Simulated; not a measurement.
Computed results, one entry a study.

## Lattice dynamics of Li (Im-3m, 1 atom in the cell)

It takes space group Im-3m (No. 229, cubic). The conventional cell has a = 3.434 Å, b = 3.434 Å, c = 3.434 Å, α = 90.00°, β = 90.00°, γ = 90.00°. Nearest to Li lie 8 Li at 2.97 Å.

```xyz
1
Lattice="-1.7171 1.7171 1.7171 1.7171 -1.7171 1.7171 1.7171 1.7171 -1.7171" Properties=species:S:1:pos:R:3 pbc="T T T"
Li    0.0000    0.0000    0.0000
```

* method: DFT PBEsol, scalar-relativistic, plane waves, PAW; PAW set soft_1
* program: unnamed code
* settings of one run: cutoff 420 eV, 16×16×16 k-mesh, 4×4×4 q-mesh, Methfessel-Paxton occupations, smearing width 0.2 eV, PAW set soft 1
* cost: 3 runs, 23 s in all on 4 threads of Intel Xeon Platinum 8488C (Sapphire Rapids), shared host (the runs of this entry)
* notes: The program’s warnings: vibrations at or below zero. With no gap, or one that is small against the smearing, the frequencies hang on the k mesh and the smearing, most of all near Kohn anomalies. The PAW files were made for PBE and serve the other functionals too. These are harmonic frequencies at zero temperature: anharmonic shifts, linewidths and thermal expansion are left out.
* space group after relaxation (within 0.01 Å): Im-3m
* volume per atom: 20.3 Å³
* electronic character: no gap on this mesh
* lowest mode on the q mesh (acoustic modes at Γ apart): 32.0 cm⁻¹
* highest frequency on the path or at a solved wavevector: 332 cm⁻¹
* imaginary modes on the 4×4×4 q mesh: none

No mode is imaginary at the 8 irreducible wavevectors solved, but between them the interpolated path dips to 15.4i cm⁻¹, so stability is not settled. The interpolated path dips to 15i cm⁻¹ between the solved wavevectors, which may come from the interpolation; a denser q mesh would tell.

[Logs are printed without paths, hosts, clocks, repeated set-up lines and the standing remarks that a program may print on its own settings, such as how far it seeks lower states.]

[Hosts, paths, dates, database ids (printed as entryN), source tags and the programs' standing remarks are cut or masked in the printed files.]
